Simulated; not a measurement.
# Calculated records

### The energy per atom of Ca2Ru2O7 (Fd-3m)

Symmetry: Fd-3m, No. 227, cubic system. Conventional cell: a = 10.222 Å, b = 10.222 Å, c = 10.222 Å, α = 90.00°, β = 90.00°, γ = 90.00°. Ca has 8 O at 2.21 to 2.57 Å nearest. Nearest to Ru lie 6 O at 1.95 Å. Nearest to O lie 2 Ru at 1.95 Å and 2 Ca at 2.57 Å. O has 4 Ca at 2.21 Å nearest. Farther neighbours and most contacts between anions are not listed.

```yaml
method: plane-wave PAW DFT, r2SCAN; relaxation of a reference phase for chemical potentials; PAW set soft_1
program: unnamed code
settings: cutoff 500 eV, 7×7×7 k-mesh, smearing width 0.05 eV, PAW set soft 1, starting moments on Ru, summing to 4 μB
cost: 1 run, 4.8 min in all on 4 threads of Arm Neoverse V2, shared host (the runs of this entry)
notes: In doubt: warnings of the run leave room for a lower electronic state, so energies may not be the lowest and differences between runs may mislead. The run is spin-polarised, with a total moment of 11.89 μB a cell (absolute 12.04). The program’s warnings: other magnetic order.
formation_energy_from_ca_fcc_ru_hcp_and_o_o2_molecule: -1.943 eV/atom
volume_per_atom_start_and_end: 12.19 and 12.14 Å³
cell_vectors_at_the_end_lengths: 7.228, 7.228, 7.228 Å
total_moment_per_atom: 0.54 μB
```

The cell shrank by 0.4 % in volume. The energy per atom is on the program's own zero and has a meaning only in differences between runs alike.

[Logs are printed without paths, hosts, clocks, repeated set-up lines and the standing remarks that a program may print on its own settings, such as how far it seeks lower states.]

[Hosts, paths, dates, database ids (printed as entryN), source tags and the programs' standing remarks are cut or masked in the printed files.]
